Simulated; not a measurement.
# GeBr2 (model structure): convergence and level of theory in optics

How far do the settings move the optical read-outs of GeBr2 (model structure)? The structure is a model built here, which may or may not match a known phase.

Program: an electronic-structure code. Level of theory: DFT, PBE, plane-wave PAW, default files, scalar-relativistic, independent-particle optical response without local fields. Results are calculated unless marked as measured.

## (1) Starting point

The cell holds 3 atoms: 2 Br and 1 Ge. Its edges and angles: a = 3.775 Å, b = 3.775 Å, c = 30.007 Å, α = 90.0°, β = 90.0°, γ = 120.0°. All I replaced by Br in a single layer of GeI2. Vacuum lies along c. The height across the vacuum is the one that the program set for its solve, not the one typed.

## (2) Relaxation

The structure was built or cut out here, so it is relaxed before any spectrum is computed.

This step: DFT, PBE, plane-wave PAW, default files, scalar-relativistic, relaxation.

The input, input.yaml:

```yaml
crystal:
  lattice:
    - [3.77511055, 0.0, 0.0]
    - [-1.88755528, 3.26934164, 0.0]
    - [0.0, 0.0, 19.395]
  atoms:
    - { symbol: Br, position: [0.0, 0.0, 0.58000178] }
    - { symbol: Br, position: [0.66666667, 0.33333333, 0.41999822] }
    - { symbol: Ge, position: [0.33333333, 0.66666667, 0.5] }
  periodic: [true, true, false]
kpoints:
  mp_grid: { grid: [8, 8, 1] }
scf:
  occupations: { method: fermi_dirac, width: 0.05 }
hamiltonian:
  xc: pbe
  pseudopotentials: { kind: paw }
output:
  forces: true
  stress: true
relax:
  f_tol: 0.02
  max_steps: 50
  cell: {}
```

Run with:

```sh
$ dft run input.yaml --threads 4 --pin off --max-ram 8192MiB --backend cpu --events-out ev --progress --plain --runs-dir out
```

Numbers of over 12 decimals in the logs are rounded to 6 here.

Log:

```text
[...]
F+E_penalty+E_count = -9863.08851215 eV   max|allowed force component| = 1.283e-3 eV/Å   (the final SCF, on the basis selected at the relaxed cell)
  cell:  # Å, volume = 429.9949 Å³
    - [4.067789, 3.110556531928945e-9, 0]
    - [-2.033894, 3.522808, 0]
    - [0, 0, 30.006538]
  atoms:
    - { symbol: Br, position: [1.1693773385475203e-18, 3.1333371290346343e-19, 0.376734] }
    - { symbol: Br, position: [0.666667, 0.333333, 0.269625] }
    - { symbol: Ge, position: [0.333333, 0.666667, 0.323180] }
[key lines of the parts left out:]
SCF converged after 7 iterations
Free energy (F): -9863.088512 eV
Fermi energy:    -5.368137 eV
P = ½ c Tr σ = 0.0022 N/m
```

Run time: 8.1 s. Hardware: 4 threads of Intel Xeon Platinum 8375C at 2.90GHz (Ice Lake), shared host; peak memory 0.78 GiB; 29 s of CPU time.

With the open boundary the program solves in a cell lengthened to 30.0 Å along the normal; volumes below are of that cell.

Relaxation path:

```csv
step,energy less that of the first step (eV),largest force component (eV/Å),volume (Å³)
1,0.0000,1.1963,370.34
2,-0.2891,0.1419,382.76
3,-0.3612,0.0382,403.66
4,-0.3875,0.0037,425.35
5,-0.3880,0.0019,428.81
6*,-0.3900,0.0018,428.81
7,-0.3900,0.0013,429.99
8*,-0.3900,0.0013,429.99
```

Relaxation steps marked * repeat the geometry before them on a plane-wave basis chosen anew for their cell, so energy and pressure can jump there.

The run keeps the 12 symmetry operations that it works with, so distortions that break them were not tested.

```csv
cell as run,before,after,change
a (Å),3.775,4.068,+7.8 %
b (Å),3.775,4.068,+7.8 %
```

The atoms that moved most (Å, along periodic axes as changes of fractional coordinates times the final cell, across vacuum about the mean position):

```csv
atom,dx,dy,dz,length
Br2,0.000,0.000,-0.055,0.055
Br1,0.000,0.000,0.055,0.055
```

The relaxed structure:

```
Br Ge
1.0
     4.06779    0.00000    0.00000
    -2.03389    3.52281    0.00000
     0.00000    0.00000   30.00654
Br Ge
2 1
Direct
  0.00000 0.00000 0.37673
  0.66667 0.33333 0.26962
  0.33333 0.66667 0.32318
```

The relaxation ends with a largest force component of 0.0013 eV/Å.

## (3) Spectrum

The spectrum is a sum over vertical transitions between filled and empty bands at the fixed density, so many empty bands are needed.

This step: DFT, PBE, plane-wave PAW, default files, scalar-relativistic, independent-particle optical response without local fields.

The input, input.yaml:

```yaml
crystal:
  lattice:
    - [4.0677888215, 3.1e-09, 0.0]
    - [-2.0338944134, 3.5228084551, 0.0]
    - [0.0, 0.0, 18.21]
  atoms:
    - { symbol: Br, position: [0.0, 0.0, 0.5882480011] }
    - { symbol: Br, position: [0.6666666667, 0.3333333333, 0.4117519989] }
    - { symbol: Ge, position: [0.3333333333, 0.6666666667, 0.5] }
kpoints:
  mp_grid: { grid: [8, 8, 1] }
scf:
  occupations: { method: fixed }
hamiltonian:
  xc: pbe
  pseudopotentials: { kind: paw }
output:
  optics:
    e_range: [0, 15]
    de: 0.05
    sigma: 0.1
    nscf_kmesh: { grid: [15, 15, 1] }
    bands: { spectra_wanted_up_to: 15 }
```

Log:

```text
[...]
Crystal: 3 atoms, lattice volume = 260.950 Å³
Basis set: ecut = 420 eV, 5125 PW (Γ)
Bands: 18, of which v1, the nominal top of the filled ones, is band 14 counted from 1 (13 counted from 0)
[...]
k-points: 10 of 64
[...]
SCF 1 converged in 9 iterations: F = -9863.088808 eV  dr2 = 5.74e-13
[...]
SCF converged after 9 iterations
Free energy (F): -9863.088808 eV
[...]
Fermi energy:    -3.217374 eV
[...]
(head of the table of spectra)
# eps_inf(xx yy zz) = 3.041260 3.041260 2.705861
# eps_inf_bands = all
# eps_inf_summed_bands(xx yy zz) = 3.027544 3.027544 2.692060
# eps_inf_completed(xx yy zz) = 3.041260 3.041260 2.705861
# k_sum = mesh_cells
# eps2_relative_error = 0.0006
# eps_inf_relative_error = 0.0038
# f_sum_n_eff(xx yy zz) = 17.093691 17.093691 17.082374 of n_electrons = 28.000000
# f_sum_n_eff_momentum_only(xx yy zz) = 17.094830 17.094830 17.097298
# n_bands = 62
# n_bands_set_by = photon_energy
# valid_up_to_ev = 20.722614
# evaluated_top_ev = 46.900000
# all_electron_strengths = true
# band_completion = completed
# lanczos_steps = 8
# wanted_up_to_ev = 15.000000
# change_inside_cells = 0.0008 (estimated)
```

It took 14 s on 4 threads; peak memory 1.4 GiB.

This step gave:

* static polarisability along x: 2.958 Å
* onset (0.5 % absorbance, or the direct gap if higher): 2.917 eV
* strongest absorbance peak: 4.638 eV
* peak absorbance: 21.18 %
* least direct gap on the mesh: 2.850 eV
* bands summed: 62
* spectra valid up to: 20.72 eV
* program's estimate of the k-sum error in Im epsilon: 0.06 %
* electrons in the f-sum: 17.09

The absorbance of the free sheet, E ∥ x or y has structure finer than the step of the table below, so its rows give means over 0.25 eV, whole bins alone (the curve runs from 0 to 15 eV). Peaks (eV: height): 4.650: 21.2, 5.550: 15.4, 9.000: 14.0, 9.400: 12.3.

The absorbance of the free sheet, E ∥ x or y by photon energy; means over each step:

```csv
photon energy (eV),"absorbance of the free sheet, E ∥ x or y (%)"
2.50,0
2.75,0.0459
3.00,1.32
3.25,2.64
3.50,7.15
3.75,13.1
4.00,16.7
4.25,19.0
4.50,19.2
4.75,18.9
5.00,12.4
5.25,10.7
5.50,14.3
5.75,11.4
6.00,10.5
6.25,3.66
6.50,1.31
6.75,1.19
7.00,1.81
7.25,4.20
7.50,3.68
7.75,3.57
8.00,2.98
8.25,3.10
8.50,4.00
8.75,7.44
9.00,12.6
9.25,10.4
9.50,11.1
9.75,10.1
10.00,9.42
10.25,8.69
10.50,7.37
10.75,6.64
11.00,6.96
11.25,7.57
11.50,6.74
11.75,7.47
12.00,7.06
12.25,6.86
12.50,5.29
12.75,5.40
13.00,5.27
13.25,4.14
13.50,4.13
13.75,4.55
14.00,4.90
14.25,4.95
14.50,4.28
14.75,3.68
```

## (4) Functional LDA

The cell stays as it is, so only the potential changes with the functional.

This step: DFT, LDA, plane-wave PAW, default files, scalar-relativistic, independent-particle optical response without local fields.

input.yaml: that of step 3 with these lines changed.

```diff
@@ -14,3 +14,3 @@
 hamiltonian:
-  xc: pbe
+  xc: lda
   pseudopotentials: { kind: paw }
```

Log:

```text
[...]
Crystal: 3 atoms, lattice volume = 260.950 Å³
Basis set: ecut = 420 eV, 5125 PW (Γ)
Bands: 18, of which v1, the nominal top of the filled ones, is band 14 counted from 1 (13 counted from 0)
[...]
k-points: 10 of 64
[...]
SCF 1 converged in 9 iterations: F = -9604.842854 eV  dr2 = 2.14e-12
[...]
SCF converged after 9 iterations
Free energy (F): -9604.842854 eV
[...]
Fermi energy:    -3.483839 eV
[...]
(head of the table of spectra)
# eps_inf(xx yy zz) = 3.143096 3.143096 2.757907
# eps_inf_bands = all
# eps_inf_summed_bands(xx yy zz) = 3.129502 3.129502 2.744233
# eps_inf_completed(xx yy zz) = 3.143096 3.143096 2.757907
# k_sum = mesh_cells
# eps2_relative_error = 0.0007
# eps_inf_relative_error = 0.0039
# f_sum_n_eff(xx yy zz) = 17.075353 17.075353 17.070045 of n_electrons = 28.000000
# f_sum_n_eff_momentum_only(xx yy zz) = 17.084129 17.084129 17.097567
# n_bands = 62
# n_bands_set_by = photon_energy
# valid_up_to_ev = 20.899081
# evaluated_top_ev = 47.050000
# all_electron_strengths = true
# band_completion = completed
# lanczos_steps = 7
# wanted_up_to_ev = 15.000000
# change_inside_cells = 0.0008 (estimated)
```

It took 16 s on 4 threads; peak memory 1.3 GiB.

Numbers from this step:

| Quantity | Value |
| --- | --- |
| static polarisability along x | 3.106 Å |
| onset (0.5 % absorbance, or the direct gap if higher) | 2.810 eV |
| strongest absorbance peak | 4.480 eV |
| peak absorbance | 21.39 % |
| least direct gap on the mesh | 2.728 eV |
| spectra valid up to | 20.90 eV |
| program's estimate of the k-sum error in Im epsilon | 0.07 % |
| electrons in the f-sum | 17.08 |

The absorbance of the free sheet has structure finer than the step of the table below, so its rows give means over 0.5 eV, whole bins alone (the curve runs from 0 to 15 eV). Peaks (eV: height): base run 4.65: 21.2, 5.55: 15.4, 9.00: 14.0, 9.40: 12.3; functional LDA 4.50: 21.3, 5.45: 14.9, 7.10: 5.60, 8.85: 15.0.

The runs together. Table of absorbance of the free sheet by photon energy; means over each step:

```csv
photon energy (eV),base run (%),functional LDA (%)
2.0,0,0
2.5,4.6e-4,0.0144
3.0,1.31,1.83
3.5,7.28,9.43
4.0,16.5,17.9
4.5,19.6,19.6
5.0,13.1,11.8
5.5,13.1,12.7
6.0,9.05,7.49
6.5,1.50,1.19
7.0,2.30,3.21
7.5,3.82,3.67
8.0,3.08,3.21
8.5,4.31,5.71
9.0,10.9,12.2
9.5,10.8,10.1
10.0,9.53,8.78
10.5,7.43,6.87
11.0,7.00,7.11
11.5,7.07,7.06
12.0,7.30,6.63
12.5,5.53,5.06
13.0,5.15,4.88
13.5,4.20,4.06
14.0,4.86,4.62
14.5,4.25,4.04
```

The static polarisability goes from 2.96 to 3.11 Å, the least direct gap goes from 2.85 to 2.73 eV, the onset goes from 2.92 to 2.81 eV and the strongest peak goes from 4.64 to 4.48 eV, at about the same cost.

## (5) What came out

| Item | Value |
| --- | --- |
| static polarisability along x | 2.96 Å |
| onset (0.5 % absorbance, or the direct gap if higher) | 2.92 eV |
| strongest absorbance peak | 4.64 eV |
| peak absorbance | 21.2 % |

What this shows: The static polarisability moves in “functional LDA” (+5 %). In the base run the highest peak of the absorbance is 21.2 % of normally incident light, at 4.64 eV (E ∥ x, up to 15 eV). Excitons and phonon-assisted transitions are missing, and so are local fields; PBE gaps are as a rule too small, which pulls the onset down and the polarisability up. In the base run ε includes the program's bounded estimate of what the bands above those summed add. In the base run the cell is 18.2 Å high, and the in-plane polarisability is (ε − 1) times that height over 4π; a run in another cell uses its own height.

[Logs are printed without paths, hosts, clocks, repeated set-up lines and the standing remarks that a program may print on its own settings, such as how far it seeks lower states.]

[Hosts, paths, dates, database ids (printed as entryN), source tags and the programs' standing remarks are cut or masked in the printed files.]
